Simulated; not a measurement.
# GaP (F-43m): Ga_i (6-fold void), q = +1, part 2 of 2

One charge state (+1) of a self-interstitial in GaP (F-43m), run in a cell of 54 host atoms with 1 Ga put in.

Plane-wave PAW DFT, r2SCAN and HSE06; relaxation and single points of a defect supercell at fixed charge in a uniform background.

So far: Set-up; Relaxing the atoms, r2SCAN.

**3. Levels and charges at this geometry**

Level of this step: plane-wave PAW DFT, r2SCAN; single point of a supercell at fixed charge in a uniform background; PAW set soft_1.

This run also reports how far each state near the gap is spread.

qp1.semi/input.yaml

```yaml
crystal:
  checkpoint: "../qp1.relax.run"
  host: checkpoint
total_charge: 1
basis:
  ecutwfc: 500
  xc_grid: 2
hamiltonian:
  xc: r2scan
  pseudopotentials: { kind: paw, paw: { folder: soft_1 } }
kpoints:
  mp_grid: { grid: [2, 2, 2], shift: [0.5, 0.5, 0.5] }
scf:
  occupations: { method: fixed }
  max_iter: 60
output:
  forces: true
  charged_corrections:
    epsilon: 10.68
    static_epsilon: 12.72
    defect_position: [0.291667, 0.791667, 0.791667]
  eigenvalues: true
  eigenstates: { localisation: true }
checkpoint:
  read: "../qp1.relax.run"
  write: "../qp1.semi.run"
  compress: false
  write_wavefunctions: false
  write_every: 100000
```

Run with:

```console
> dft run input.yaml --threads 32 --pin off --max-ram 84787MiB --backend cuda --events-out ev --progress --plain --runs-dir out --max-vram 78GiB
```

Numbers of over 12 decimals in the logs are rounded to 6 here.

The program printed:

```text
[...]
crystal.checkpoint: the structure is that of <dir>, a `relax` run, at its step 8: its result, under r2scan at a charge of 1 e; 55 atoms read, 0 with a starting moment; crystal.structure_sha256 for this input is
[...]
device memory: the entry about to start is reckoned to put 14.8 GiB on a device that reports 134.0 GiB free (of which the cap on the GPU budget leaves the run 78.0 GiB)
GPU FFT provider: cuFFT
GPU libraries: cuBLAS 13.8.1, cuFFT 12.4.0, cuSOLVER 12.3.2
GPU matrix products: emulated (plane waves: as basis.precision tells), large ones in fixed point in workspaces of 1.00 GiB
Crystal: 55 atoms, lattice volume = 1093.658 Å³
Basis set: ecut = 500 eV, 27725 PW (Γ), exchange–correlation on 180×180×180 points (8 copies of the dense FFT grid, shifted against one another)
Bands: 304, of which v1, the nominal top of the filled ones, is band 249 counted from 1 (248 counted from 0)
Symmetry: 1 space group operations
[...]
k-points: 4 of 8 (time reversal used)
[...]
Stability of the state it starts from, as read at its close in the unpolarized treatment: not read negative (Ritz values of 1 − χ₀K, real part plus size of imaginary part, from 0.78 to 1.1, by its mixing steps under no symmetry)
[...]
GPU buffer pool allocated for 729000 grid points (all kernels)
GPU transforms: local potential and band sums: pruned to the plane-wave sphere, on 90×90×90
[...]
SCF iter   1: F=—  HF=-126658.059554 eV  |Δ(HF+E_count)|=         —  Δρ=6.26e-7  dr2=3.54e-9  dr2_τ=3.03e-11  Hψ=3007
[...]
SCF iter   2: F=-126658.059554 eV  HF=-126658.059554 eV  |Δ(HF+E_count)|=  4.22e-10  Δρ=3.70e-7  dr2=1.18e-9  dr2_τ=9.20e-12  Hψ=2228
SCF 1 converged in 2 iterations: F = -126658.059554 eV  dr2 = 1.18e-9
[...]
SCF converged after 2 iterations
Free energy (F): -126658.059554 eV
[...]
Internal energy: -126658.059554 eV  (E = F + TS)
E sigma→0 (E₀):  -126658.059554 eV
Fermi energy:    7.521069 eV
[...]
--- Forces (eV/Å), atoms counted from 1 ---
  atom   1  Ga     0.00134815     0.00077736     0.00046750
  atom   2  P      0.00020715    -0.00046412    -0.00001125
  [... 4 atoms left out ...]
  [... 49 more lines of this table ...]
  max |Σ_I F_I| component: 5.66e-4 eV/Å
--- Charged-cell corrections in eV (Makov–Payne, q = +1.000 e, ε = 10.680 of the electrons, 12.720 with the ions) ---
[...]
E_corr1          = +0.188986  (monopole, q²α_M/2εL)
  F Makov-Payne    = n/a  (the rows are of the electrons' constant alone; dft place-levels tells what screens the charge)
[...]
--- Band table (eV) ---
[...]
```

It took 3.1 s on 1 × NVIDIA GB200 with 32 threads of Arm Neoverse V2, shared host; peak memory 2 GiB.

From eigenstates.tsv, first k-point; energies on the run's zero. The participation number counts the atoms that a state is spread over, of 55; bands count from 0.

| spin | band | energy (eV) | occupation | participation | largest share on | share |
| --- | --- | --- | --- | --- | --- | --- |
| both | 243 | 6.150 | 2.00 | 45.8 | P38 | 0.04 |
| both | 244 | 6.371 | 2.00 | 45.4 | P44 | 0.03 |
| both | 245 | 6.371 | 2.00 | 45.4 | P2 | 0.03 |
| both | 246 | 6.941 | 2.00 | 42.6 | P38 | 0.03 |
| both | 247 | 6.942 | 2.00 | 42.6 | P38 | 0.03 |
| both | 248 | 7.114 | 2.00 | 12.6 | Ga55 | 0.24 |
| both | 249 | 8.983 | 0.00 | 36.1 | Ga55 | 0.07 |
| both | 250 | 9.171 | 0.00 | 51.6 | P18 | 0.03 |
| both | 251 | 9.172 | 0.00 | 51.7 | Ga53 | 0.03 |
| both | 252 | 9.274 | 0.00 | 47.1 | Ga35 | 0.04 |
| both | 253 | 9.366 | 0.00 | 45.5 | P38 | 0.04 |

Under r2SCAN at the first k-point of a 2×2×2 shifted mesh, the highest filled state is spread over 13 of 55 atoms, and the lowest empty one, 1.87 eV above it, is spread over 36 of 55 atoms.

**4. Single point, HSE06**

Exact exchange opens the gap and lessens the self-interaction that spreads bound carriers; this run is a single point, since a relaxation would cost many times more. This run also reports how far each state near the gap is spread.

qp1.hybm/input.yaml, as its differences from qp1.semi/input.yaml of step 3:

```diff
@@ -5,6 +5,6 @@
 basis:
-  ecutwfc: 500
+  ecutwfc: 420
   xc_grid: 2
 hamiltonian:
-  xc: r2scan
+  xc: hse06
   pseudopotentials: { kind: paw, paw: { folder: soft_1 } }
@@ -24,4 +24,3 @@
 checkpoint:
-  read: "../qp1.relax.run"
-  write: "../qp1.semi.run"
+  write: "../qp1.hybm.run"
   compress: false
```

The program printed:

```text
[...]
davidson cushion auto → on  (no smearing: the cushion is to keep the highest requested band from converging to the state above it; pin scf.eigensolver.cushion to override)
[...]
Crystal: 55 atoms, lattice volume = 1093.658 Å³
Basis set: ecut = 420 eV, 21331 PW (Γ), exchange–correlation on 160×160×160 points (8 copies of the dense FFT grid, shifted against one another)
Bands: 304, of which v1, the nominal top of the filled ones, is band 249 counted from 1 (248 counted from 0)
Symmetry: 1 space group operations
[...]
k-points: 4 of 8 (time reversal used)
[...]
SCF iter   1: F=—  HF=-126358.734609 eV  |Δ(HF+E_count)|=         —  Δρ=4.72e-2  dr2=1.84e1  Hψ=3788
[...]
SCF iter   2: F=—  HF=-126356.232713 eV  |Δ(HF+E_count)|=    2.50e0  Δρ=2.32e-2  dr2=3.83e0  Hψ=3703
[...]
SCF 3 converged in 7 iterations: F = -126384.570589 eV  dr2 = 1.02e-8
[...]
hybrid outer 2: dexx = +2.755e-5 eV, tail = 6.52e-7 eV, Δε = 3.38e-3 eV (about 1.00e-4 eV left of the loop's levels), ΔF = 5.27e-3 eV/Å (tail 8.77e-4)
hybrid SCF converged: 2 outer / 15 inner (+9 warm-up), last move |dexx| = 2.75e-5 eV, tail = 6.52e-7 eV
Stability not checked: this state was not tested for a lower state beside it, because the functional holds exact exchange (a hybrid, or Hartree-Fock), whose exchange loop this test does not read (fock_operator; see scf.lower_state_search)
Free energy (F): -126384.570583 eV
[...]
Internal energy: -126384.570583 eV  (E = F + TS)
E sigma→0 (E₀):  -126384.570583 eV
Fermi energy:    7.396965 eV
[...]
--- Forces (eV/Å), atoms counted from 1 ---
  atom   1  Ga     0.00416591    -0.00314609    -0.00345005
  atom   2  P      0.00329463    -0.00238172    -0.00194202
  [... 4 atoms left out ...]
  [... 49 more lines of this table ...]
  max |Σ_I F_I| component: 3.20e-4 eV/Å
[...]
E_corr1          = +0.188986  (monopole, q²α_M/2εL)
[...]
--- Band table (eV) ---
[...]
```

Run time: 26 s. Hardware: 1 × NVIDIA GB200 with 32 threads; peak memory 4.1 GiB; 2.1 min of CPU time.

Under HSE06 at a 2×2×2 shifted mesh the largest force component on this structure is 0.06 eV/Å.

Under HSE06 at the first k-point of a 2×2×2 shifted mesh, the highest filled state is spread over 12 of 55 atoms, and the lowest empty one, 2.20 eV above it, is spread over 35 of 55 atoms.

From the caveats of place-levels on the HSE06 run of this state at a 2×2×2 shifted mesh, each cut to its opening words:

- charge +1: how wide its charge is, is not read beside other atoms or cores, and a band state would take no correction

**5. Outcome**

| Property | Result |
| --- | --- |
| charge | +1 |
| total moment | none, the run has no spin polarisation |
| energy gained in the first finished relaxation of this state as set up | 3.55 eV, from the start as set up |
| largest displacement from the places given at the start (r2SCAN) | 1.15 Å |
| neighbours of Ga55 (r2SCAN) | Ga 2.54, Ga 2.54, Ga 2.54, Ga 2.54, P 2.76, P 2.76, P 2.76, P 2.77, P 2.77, P 2.77 Å |
| correction by place-levels, image charge and alignment (HSE06) | 0.36 eV |
| highest filled state at the first k-point (r2SCAN, 2×2×2 shifted mesh) | spread over 13 of 55 atoms |
| lowest empty state at the first k-point (r2SCAN, 2×2×2 shifted mesh) | 1.87 eV above it, spread over 36 of 55 atoms |
| highest filled state at the first k-point (HSE06, 2×2×2 shifted mesh) | spread over 12 of 55 atoms |
| lowest empty state at the first k-point (HSE06, 2×2×2 shifted mesh) | 2.20 eV above it, spread over 35 of 55 atoms |

**Reading.** At charge +1 the cell relaxes by 3.55 eV from its start (a figure that depends in part on that start) in its first finished relaxation; after the last one (r2SCAN) atoms stand up to 1.15 Å from the places given at the start; at the first k-point (r2SCAN, 2×2×2 shifted mesh) the highest filled state is spread over 13 of 55 atoms and the lowest empty one lies 1.87 eV above it. place-levels (HSE06) holds charge +1 at 0 μB, and puts (+2/+1) at 0.16 eV (no change of the lowest state) and (+1/0) at 2.26 eV above the valence top, with a gap of 2.29 eV. The energy fell by 3.551 eV from the randomly displaced start; against the sites as typed, Ga55 ends farthest off, by 1.15 Å, once the mean shift is taken out. Ga55 ends 1.15 Å from where it was put, so the defect's name tells the start alone. What this leaves open (r2SCAN results): r2SCAN makes the gap too small and tends to spread out bound carriers.

[Logs are printed without paths, hosts, clocks, repeated set-up lines and the standing remarks that a program may print on its own settings, such as how far it seeks lower states.]

[Hosts, paths, dates, database ids (printed as entryN), source tags and the programs' standing remarks are cut or masked in the printed files.]

[A defect's name tells the site on which it was built; relaxed atoms can leave that site.]

[For some hosts the program warned that the k-mesh of the response run may be too coarse for force constants and the static dielectric constant; such warnings are not shown here.]
